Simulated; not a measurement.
# Charge state −1 of C_F in LiF (Fm-3m), part 2 of 2

Wanted: the geometry of C_F at charge −1 in LiF (Fm-3m), and the states that it brings. We take a cell of 54 host atoms with 1 F taken out and 1 C put in.

Plane-wave PAW DFT, PBEsol; relaxation and single points of a defect supercell at fixed charge in a uniform background.

So far: Set-up; Relaxing the atoms, PBEsol.

## (3) Levels and charges at this geometry

Level of this step: plane-wave PAW DFT, PBEsol; single point of a charged defect supercell on the structure relaxed with PBEsol; PAW set soft_1.

Defect states can disperse in a cell of this size, so the energy is taken again at a 2×2×2 shifted mesh, on the relaxed structure. This run also reports how far each state near the gap is spread, and the spin density at the nuclei.

The sampling is now a 2×2×2 shifted mesh.

File qm1_M2.point/input.yaml:

```yaml
crystal:
  checkpoint: "../qm1_M2.relax.run"
  host: checkpoint
total_charge: -1
basis:
  ecutwfc: 420
  xc_grid: 2
hamiltonian:
  xc: pbesol
  pseudopotentials: { kind: paw, paw: { folder: soft_1 }, xc_functional: pbe }
kpoints:
  mp_grid: { grid: [2, 2, 2], shift: [0.5, 0.5, 0.5] }
magnetization:
  spin_polarized: true
  initial_magnetization: 2
  spin_locking: { lock_magnetization: hard }
scf:
  occupations: { method: fermi_dirac, width: 0.01 }
  max_iter: 100
output:
  forces: true
  eigenvalues: true
  charged_corrections:
    epsilon: 2.09
    static_epsilon: 9.46
    defect_position: [0.5, 0.5, 0.5]
  eigenstates: { localisation: true }
  populations: true
  efg: {}
  band_densities: [{ bands: [v1, v1] }, { bands: [c1, c1] }]
  write_density: true
  write_potential: true
  volumetric_format: npy
checkpoint:
  read: "../qm1_M2.relax.run"
  write: "../qm1_M2.point.run"
  compress: false
  write_wavefunctions: false
  write_every: 100000
```

Command:

```sh
dft run input.yaml --threads 4 --pin off --max-ram 7536MiB --backend cpu --events-out ev --progress --plain --runs-dir out
```

Numbers of over 12 decimals in the logs are rounded to 6 here.

The program printed:

```text
[...]
crystal.checkpoint: the structure is that of <dir>, a `relax` run, at its step 7: its result, under pbesol at a charge of -1 e; 54 atoms read, 0 with a starting moment; crystal.structure_sha256 for this input is
[...]
Crystal: 54 atoms, lattice volume = 434.138 Å³
Basis set: ecut = 420 eV, 8441 PW (Γ), exchange–correlation on 120×120×120 points (8 copies of the dense FFT grid, shifted against one another)
Bands: 189, of which v1, the nominal top of the filled ones, is band 134 counted from 1 (133 counted from 0)
Symmetry: 1 space group operations
[...]
k-points: 4 of 8 (time reversal used)
[...]
Stability of the state it starts from, as read at its close in the collinear treatment: not read negative (Ritz values of 1 − χ₀K, real part plus size of imaginary part, from 0.53 to 1.1, by its mixing steps under no symmetry); [...]
Starting moments: Σ|m| = 2 μB on 54 of 54 sites; this step starts from the density that it was given
[...]
iter 1 solved again at ethr=8.13e-7 eV; its pass at ethr=3.10e-3 eV (dr2=2.18e-3 eV) is discarded
[...]
SCF iter   8: F=-26607.968053 eV  HF=-26607.968053 eV  |F-HF|=4.62e-10  |Δ(HF+E_count)|=   8.44e-9  Δρ=1.01e-6 (↑2.57e-7 ↓1.01e-6)  dr2=3.50e-9  dr2_m=1.18e-9  M=2.000 μB ∫|m|=2.058 μB  ethr=6.56e-12  ⟨swp⟩=6.4  Hψ=6055  notcnv=0
SCF 1 converged in 8 iterations: F = -26607.968053 eV  dr2 = 3.50e-9
[...]
SCF converged after 8 iterations
[...]
Magnetization: 2.0000 μB (135.0000 up, 133.0000 down)
Absolute magnetization: 2.0573 μB (∫|ρ↑−ρ↓|, with the PAW one-centre terms)
[...]
Per-site moments (μB) at R_I (Å): [(2.0349023714736593e-5, 0.821093), (0.000218269, 0.823472), (0.000348113, 0.804528), [... 51 left out ...]
Free energy (F): -26607.968053 eV
[...]
Internal energy: -26607.968053 eV  (E = F + TS)
E sigma→0 (E₀):  -26607.968053 eV
Fermi energy:    7.351367 (↑ 8.329732, ↓ 7.351367) eV
[...]
--- Forces (eV/Å), atoms counted from 1 ---
  atom   1  Li     0.00154291     0.00275434     0.00776820
  atom   2  F      0.00276840     0.00140115     0.00074767
  [... 13 atoms left out ...]
  atom  16  F     -0.00845939    -0.00197706    -0.00336801
  [... 11 atoms left out ...]
  atom  28  C     -0.01467443    -0.01537333    -0.01743055
  atom  29  Li     0.00425720     0.00137304     0.01420594
  [... 2 atoms left out ...]
  atom  32  F     -0.00066006     0.00050142    -0.00361464
  atom  33  Li     0.01316263     0.00617367     0.00387238
  [... 1 atom left out ...]
  atom  35  Li    -0.00012438    -0.00065706     0.00086266
  [... 8 atoms left out ...]
  atom  44  F      0.00556685     0.00006734    -0.01138952
  atom  45  Li     0.00949770     0.01025605     0.00755515
  [... 1 atom left out ...]
  atom  47  Li    -0.00156165    -0.00046571    -0.00534439
  [... 3 atoms left out ...]
  atom  51  Li    -0.00471121    -0.00985928     0.00228432
  [... 3 atoms left out ...]
  max |Σ_I F_I| component: 5.81e-7 eV/Å
--- PAW observables at the nuclei: V_zz in 10²¹ V/m², potentials from the cell's mean, atoms counted from 1 ---
  [... 30 lines on atoms farther from the defect left out ...]
  atom  16  F  V_zz =    -0.863316   η = 0.2721   by run symmetry: allowed
            electrostatic potential = -734.807198 V   contact ρ = 3115.075070 e/Å³   contact ρ_s (e/Å³): all electrons +0.253457, valence +0.291812
  [... 22 lines on atoms farther from the defect left out ...]
  atom  28  C  V_zz =    -7.325557   η = 0.0009   by run symmetry: allowed
[...]
atom  29  Li V_zz =    -0.262449   η = 0.0392   by run symmetry: allowed
[...]
atom  32  F  V_zz =    -0.860439   η = 0.2822   by run symmetry: allowed
[...]
atom  33  Li V_zz =    -0.265614   η = 0.0346   by run symmetry: allowed
[...]
atom  35  Li V_zz =    -0.263494   η = 0.0373   by run symmetry: allowed
[...]
atom  44  F  V_zz =    -0.872728   η = 0.2798   by run symmetry: allowed
[...]
atom  45  Li V_zz =    -0.264964   η = 0.0335   by run symmetry: allowed
[...]
atom  47  Li V_zz =    -0.266534   η = 0.0357   by run symmetry: allowed
[...]
atom  51  Li V_zz =    -0.261532   η = 0.0372   by run symmetry: allowed
[...]
--- Charged-cell corrections in eV (Makov–Payne, q = -1.000 e, ε = 2.090 of the electrons, 9.460 with the ions) ---
[...]
E_corr1          = +1.314032  (monopole, q²α_M/2εL)
  F Makov-Payne    = n/a  (the rows are of the electrons' constant alone; dft place-levels tells what screens the charge)
[...]
--- Band table (eV; the first three rows and the last of 8) ---
[...]
[... further k-points left out ...]
--- Löwdin populations: 54 sites ---
  site symbol       q [e]    m [muB]
     0     Li      2.2241     0.0002
     1      F      7.7224     0.0004
  [... 13 atoms left out ...]
    15      F      7.7188     0.0121
  [... 11 atoms left out ...]
    27      C      5.3436     1.7946
    28     Li      2.2507     0.0110
  [... 2 atoms left out ...]
    31      F      7.7187     0.0121
    32     Li      2.2512     0.0105
  [... 1 atom left out ...]
    34     Li      2.2508     0.0109
  [... 8 atoms left out ...]
    43      F      7.7188     0.0121
    44     Li      2.2510     0.0107
  [... 1 atom left out ...]
    46     Li      2.2511     0.0106
  [... 3 atoms left out ...]
    50     Li      2.2506     0.0110
  [... 3 atoms left out ...]
  spilling = 0.006345 (of n_electrons = 268.000000)
--- Band densities, each state counted as filled ---
  window                                       electrons  max residual (eV)  cut levels
  bands: [v1, v1]                    1.000000 + 1.000000             4.5e-4           0
  bands: [c1, c1]                    1.000000 + 1.000000             2.0e-4           0
```

The job ended after 26 s (4 threads of Intel Xeon 6975P-C (Granite Rapids), shared host; peak memory 2 GiB; 100 s of CPU time).

Under PBEsol at a 2×2×2 shifted mesh the largest force component on this structure is 0.02 eV/Å.

States next to the filling edge at the first k-point, on the run's own zero (eigenstates.tsv). The participation number counts the atoms that a state is spread over, of 54; bands count from 0.

```tsv
spin	band	energy (eV)	occupation	participation	largest share on	share
down	127	0.853	1.00	17.1	F34	0.10
down	128	0.854	1.00	17.1	F46	0.12
down	129	0.875	1.00	13.3	C28	0.19
down	130	0.881	1.00	26.6	F12	0.06
down	131	0.882	1.00	25.9	F32	0.07
down	132	7.032	1.00	2.8	C28	0.58
down	133	7.785	0.00	2.8	C28	0.58
down	134	7.789	0.00	2.8	C28	0.58
down	135	10.314	0.00	49.6	Li1	0.03
down	136	11.346	0.00	50.5	Li1	0.03
down	137	11.639	0.00	48.1	F2	0.03
up	129	0.841	1.00	16.3	F32	0.09
up	130	0.871	1.00	24.7	F34	0.07
up	131	0.871	1.00	25.4	F10	0.06
up	132	5.564	1.00	2.4	C28	0.64
up	133	5.566	1.00	2.4	C28	0.64
up	134	6.340	1.00	2.6	C28	0.61
up	135	10.301	0.00	50.0	Li1	0.03
up	136	11.331	0.00	51.2	Li1	0.03
up	137	11.610	0.00	48.6	F2	0.03
up	138	11.759	0.00	43.8	F14	0.05
up	139	11.760	0.00	43.7	F18	0.05
```

Under PBEsol at the first k-point of a 2×2×2 shifted mesh, the highest filled state is spin down, spread over 3 of 54 atoms, and the lowest empty one, 0.75 eV above it, is spin down, spread over 3 of 54 atoms.

Löwdin populations of the atoms near the centre, and their excess over far atoms of the same element, which can also hold differences between inequivalent host sites (the log counts sites from 0):

```tsv
atom	distance from the centre (Å)	electrons	excess
C28	0.01	5.344	-
Li33	2.00	2.251	0.027
Li45	2.01	2.251	0.027
Li29	2.01	2.251	0.027
Li51	2.01	2.251	0.027
Li35	2.01	2.251	0.027
Li47	2.02	2.251	0.027
F32	2.89	7.719	-0.003
```

The largest moments in the atoms' spheres: C28 0.96, Li51 0.02, Li35 0.02, Li29 0.02, Li47 0.02, Li45 0.02 μB.

Contact couplings A = (2/3) μ0 ge μB gN μN ρs / (2S h), for each element's most abundant magnetic isotope:

```tsv
atom	isotope	distance from the centre (Å)	contact spin density (e/Å³)	A (MHz)
F40	19F	2.89	0.255	79.4
F24	19F	2.89	0.255	79.4
F32	19F	2.89	0.254	79.1
F44	19F	2.89	0.254	79.0
F16	19F	2.89	0.253	79.0
F12	19F	2.89	0.253	78.9
Li51	7Li	2.01	0.151	19.4
Li29	7Li	2.01	0.149	19.2
Li35	7Li	2.01	0.149	19.1
Li45	7Li	2.01	0.147	18.9
```

Spin density in the ac plane at fractional y = 0.500, through the centre, with atoms of F and C within 0.45 Å of it.

Ten even steps from '0' (0.00 e/Å³) to '9' (0.63 e/Å³), each cell a mean:
```
000000000000000000000000
000000000000000000000000
000000000000000000000000
000000000000000000000000
000000000000000000000000
000000000000000000000000
000000000000000000000000
000000000100000000000000
000000001221000000000000
000000001354100000000000
000000001389400000000000
000000000147741000000000
000000000002794100000000
000000000000485200000000
000000000000133210000000
000000000000011100000000
000000000000000000000000
000000000000000000000000
000000000000000000000000
000000000000000000000000
000000000000000000000000
000000000000000000000000
000000000000000000000000
000000000000000000000000
```
Columns run along a (8.5 Å), rows up along c (8.5 Å). Atoms in or near the plane, at fractional coordinates: F at (0.17, 0.17), F at (0.15, 0.50), F at (0.16, 0.84), F at (0.50, 0.15), C at (0.50, 0.50), F at (0.50, 0.85), F at (0.84, 0.16), F at (0.85, 0.50), F at (0.83, 0.83).

Electrostatic potential energy in the ac plane at fractional y = 0.500, through the centre, with atoms of F and C within 0.45 Å of it. With pseudopotentials it is smooth inside the atoms' cores, unlike the true potential.

Ten even steps from '_' (-41 eV) to '@' (9 eV), each cell a mean:
```
@@@@@@@@@@@@@@@@@@@@@@@@@@@@@@@@@@@@@@@@@@@@@@@@
@@@@**++%%@@@@@@@@@@**==**@@@@@@@@@@##**%%@@@@@@
@@%%--..::##@@@@@@@@==__..++@@@@@@@@==..::##@@@@
@@@@==____--%%@@@@@@++____..%%@@@@@@++____::%%@@
@@@@%%--__::##@@@@@@@@==....**@@@@@@%%--__..**@@
@@@@@@%%**++%%@@@@@@@@@@##**%%@@@@@@@@%%++==##@@
@@@@@@@@@@@@@@@@@@@@@@@@@@@@@@@@@@@@@@@@@@@@@@@@
@@@@@@@@@@@@@@@@@@@@@@@@@@@@@@@@@@@@@@@@@@@@@@@@
@@@@@@@@@@@@@@@@@@@@@@@@@@@@@@@@@@@@@@@@@@@@@@@@
@@@@####@@@@@@@@@@@@####%%@@@@@@@@@@%%**%%@@@@@@
@@%%--..--%%@@@@@@@@==..::##@@@@@@@@**....++@@@@
@@%%--____++@@@@@@@@++____::%%@@@@@@##..__..**@@
@@@@**..__--%%@@@@@@%%--__..##@@@@@@@@==____==@@
@@@@@@##==++%%@@@@@@@@%%++==##@@@@@@@@@@++==**@@
@@@@@@@@@@@@@@@@@@@@@@@@@@@@@@@@@@@@@@@@@@@@@@@@
@@@@@@@@@@@@@@@@@@@@@@@@@@@@@@@@@@@@@@@@@@@@@@@@
@@@@@@@@@@@@@@@@@@@@@@@@@@@@@@@@@@@@@@@@@@@@@@@@
@@@@####%%@@@@@@@@@@%%%%@@@@@@@@@@@@%%##%%@@@@@@
@@@@==..--##@@@@@@@@++--++%%@@@@@@@@++::--##@@@@
@@@@++____--%%@@@@@@==____--@@@@@@@@**____::%%@@
@@@@%%--__..##@@@@@@##..__..##@@@@@@%%--__..++@@
@@@@@@%%++==##@@@@@@@@**----##@@@@@@@@%%==--**@@
@@@@@@@@@@@@@@@@@@@@@@@@%%%%@@@@@@@@@@@@@@%%@@@@
@@@@@@@@@@@@@@@@@@@@@@@@@@@@@@@@@@@@@@@@@@@@@@@@
```
Columns run along a (8.5 Å; values clipped at the 3rd and 97th percentile), rows up along c (8.5 Å). Atoms in or near the plane, at fractional coordinates: F at (0.17, 0.17), F at (0.15, 0.50), F at (0.16, 0.84), F at (0.50, 0.15), C at (0.50, 0.50), F at (0.50, 0.85), F at (0.84, 0.16), F at (0.85, 0.50), F at (0.83, 0.83).

Valence density in the ac plane at fractional y = 0.500, through the centre, with atoms of F and C within 0.45 Å of it. It is the smooth field of the valence electrons, not physical close to the nuclei.

Values in units of 1e0 e/Å³, 13 rows by 16 columns, each cell a mean:
```
0.2 0.7 0.8 0.2 0.1 0.1 0.5 1.2 0.6 0.1 0.1 0.2 0.7 0.5 0.1 0.1
0.2 2.5 8.0 3.2 0.3 0.1 0.8 6.3 7.0 1.0 0.1 0.4 3.5 7.1 1.8 0.2
0.1 0.7 5.0 5.0 0.8 0.1 0.2 2.2 5.7 2.0 0.2 0.1 1.4 6.9 4.1 0.5
0.1 0.1 0.3 0.5 0.3 0.1 0.1 0.2 0.4 0.4 0.1 0.1 0.1 0.4 0.7 0.3
0.1 0.3 0.2 0.1 0.1 0.1 0.3 0.3 0.2 0.1 0.1 0.1 0.3 0.2 0.1 0.1
0.3 2.2 3.9 0.9 0.1 0.2 0.6 1.2 1.1 0.4 0.1 0.3 1.9 4.0 1.1 0.1
0.2 2.1 9.4 5.0 0.5 0.2 0.5 1.5 1.6 1.0 0.3 0.2 1.6 9.0 5.9 0.6
0.1 0.2 1.2 1.7 0.5 0.1 0.2 0.5 0.9 0.7 0.3 0.1 0.2 1.1 1.8 0.6
0.1 0.1 0.1 0.1 0.1 0.1 0.1 0.1 0.2 0.2 0.1 0.1 0.1 0.1 0.1 0.1
0.2 1.0 1.6 0.5 0.1 0.1 0.5 1.0 0.5 0.1 0.1 0.3 1.0 1.1 0.3 0.1
0.2 1.9 9.0 5.4 0.5 0.1 0.8 6.3 7.0 1.0 0.1 0.3 2.9 9.3 3.4 0.3
0.1 0.3 2.6 4.0 0.9 0.1 0.2 2.2 5.9 2.0 0.2 0.1 0.6 4.2 3.7 0.6
0.1 0.1 0.1 0.3 0.2 0.1 0.1 0.2 0.4 0.4 0.1 0.1 0.1 0.2 0.4 0.2
```
Columns run along a (8.5 Å), rows up along c (8.5 Å). Atoms in or near the plane, at fractional coordinates: F at (0.17, 0.17), F at (0.15, 0.50), F at (0.16, 0.84), F at (0.50, 0.15), C at (0.50, 0.50), F at (0.50, 0.85), F at (0.84, 0.16), F at (0.85, 0.50), F at (0.83, 0.83).

From the caveats of place-levels on the PBEsol run of this state at a 2×2×2 shifted mesh, each cut to its opening words:

- charge −1 (2 μB): its alignment with the host at atomic sites is doubtful: the cell is too small to show whether the defect's potential has decayed: take a larger one

## (4) Outcome

* charge: −1
* total moment: 2.00 μB, locked in the input
* energy gained in the first finished relaxation of this state as set up: 1.12 eV, from the randomly displaced start
* largest displacement from the ideal sites: 0.11 Å
* neighbours of C28: Li 2.01, Li 2.01, Li 2.01, Li 2.01, Li 2.01, Li 2.01 Å
* correction by place-levels, image charge and alignment (PBEsol): 0.29 eV
* move of C28 off its site: 0.00 Å
* highest filled state at the first k-point: spin down, spread over 3 of 54 atoms
* lowest empty state at the first k-point: 0.75 eV above it, spin down, spread over 3 of 54 atoms
* largest moment in an atom's sphere: 0.96 μB on C28
* largest contact hyperfine coupling: 79 MHz (19F, F40)

**Reading.** At charge −1 the cell relaxes by 1.12 eV from its start (a figure that depends in part on that start) in its first finished relaxation; after the last one (PBEsol) atoms stand up to 0.11 Å from the ideal sites; at the first k-point the highest filled state is spread over 3 of 54 atoms and the lowest empty one lies 0.75 eV above it. place-levels (PBEsol) holds charge −1 at 2 μB (lowest) and 0 μB (0.93 eV over the lowest), and puts (0/−1) at 6.10 eV and (−1/−2) at 7.68 eV above the valence top, with a gap of 9.06 eV. The energy fell by 1.125 eV from the randomly displaced start; against the sites as typed, F30 ends farthest off, by 0.11 Å, once the mean shift is taken out. Against a neutral run at the same places, place-levels reads the difference in charge as narrow (0.65 Å where it is widest against the cell, wide from 1.20 Å); the carrier so read can be that of either run. Keep in mind: the images are only 8.5 Å apart; PBEsol makes the gap too small and tends to spread out bound carriers.

[Logs are printed without paths, hosts, clocks, repeated set-up lines and the standing remarks that a program may print on its own settings, such as how far it seeks lower states.]

[Hosts, paths, dates, database ids (printed as entryN), source tags and the programs' standing remarks are cut or masked in the printed files.]

[A defect's name tells the site on which it was built; relaxed atoms can leave that site.]

[For some hosts the program warned that the k-mesh of the response run may be too coarse for force constants and the static dielectric constant; such warnings are not shown here.]
